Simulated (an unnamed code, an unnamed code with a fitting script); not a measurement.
Planning a run of the unnamed code on AlAs (P6_3mc). The input:

```yaml
crystal:
  lattice:
    - [3.972020163, 0.0, 0.0]
    - [-1.9860100815, 3.4398703655, 0.0]
    - [0.0, 0.0, 6.5242349616]
  atoms:
    - { symbol: Al, position: [0.3333333333, 0.6666666667, 0.000703781] }
    - { symbol: Al, position: [0.6666666667, 0.3333333333, 0.500703781] }
    - { symbol: As, position: [0.3333333333, 0.6666666667, 0.375296219] }
    - { symbol: As, position: [0.6666666667, 0.3333333333, 0.875296219] }
kpoints:
  mp_grid: { grid: [5, 5, 3] }
hamiltonian:
  xc: hse06
  pseudopotentials: { kind: paw, source: dft }
scf:
  occupations: { method: fixed }
  n_extra_bands: 5
  lower_state_search: "off"
  convergence: { dr2_threshold: 1.0e-09 }
output:
  eigenvalues: true
```

```sh
dft run input.yaml --threads 8 --pin off --max-ram 18432MiB --backend cpu --events-out ev --progress --plain --runs-dir out
```

Question: How long will it take on 8 threads of Arm Neoverse V2, shared host, and how much memory?

It took 17 s; on shared hardware allow 8.4 s to 34 s. Peak host memory was 5.2 GiB. The sizes that set the cost: 5479 plane waves a state, 10 irreducible k points and 15 SCF cycles.

Exact exchange couples every pair of k points and filled bands, so it costs far more than a semilocal run.

[Paths, hosts, dates, memory and timing lines, banners, echoed tables and standing remarks are left out of the program output.]

[Logs are printed without paths, hosts, clocks, repeated set-up lines and the standing remarks that a program may print on its own settings, such as how far it seeks lower states.]

[Runs of the session that timed out or met a known fault of the program may be left out.]

[Hosts, paths, dates, database ids (printed as entryN), source tags and the programs' standing remarks are cut or masked in the printed files.]
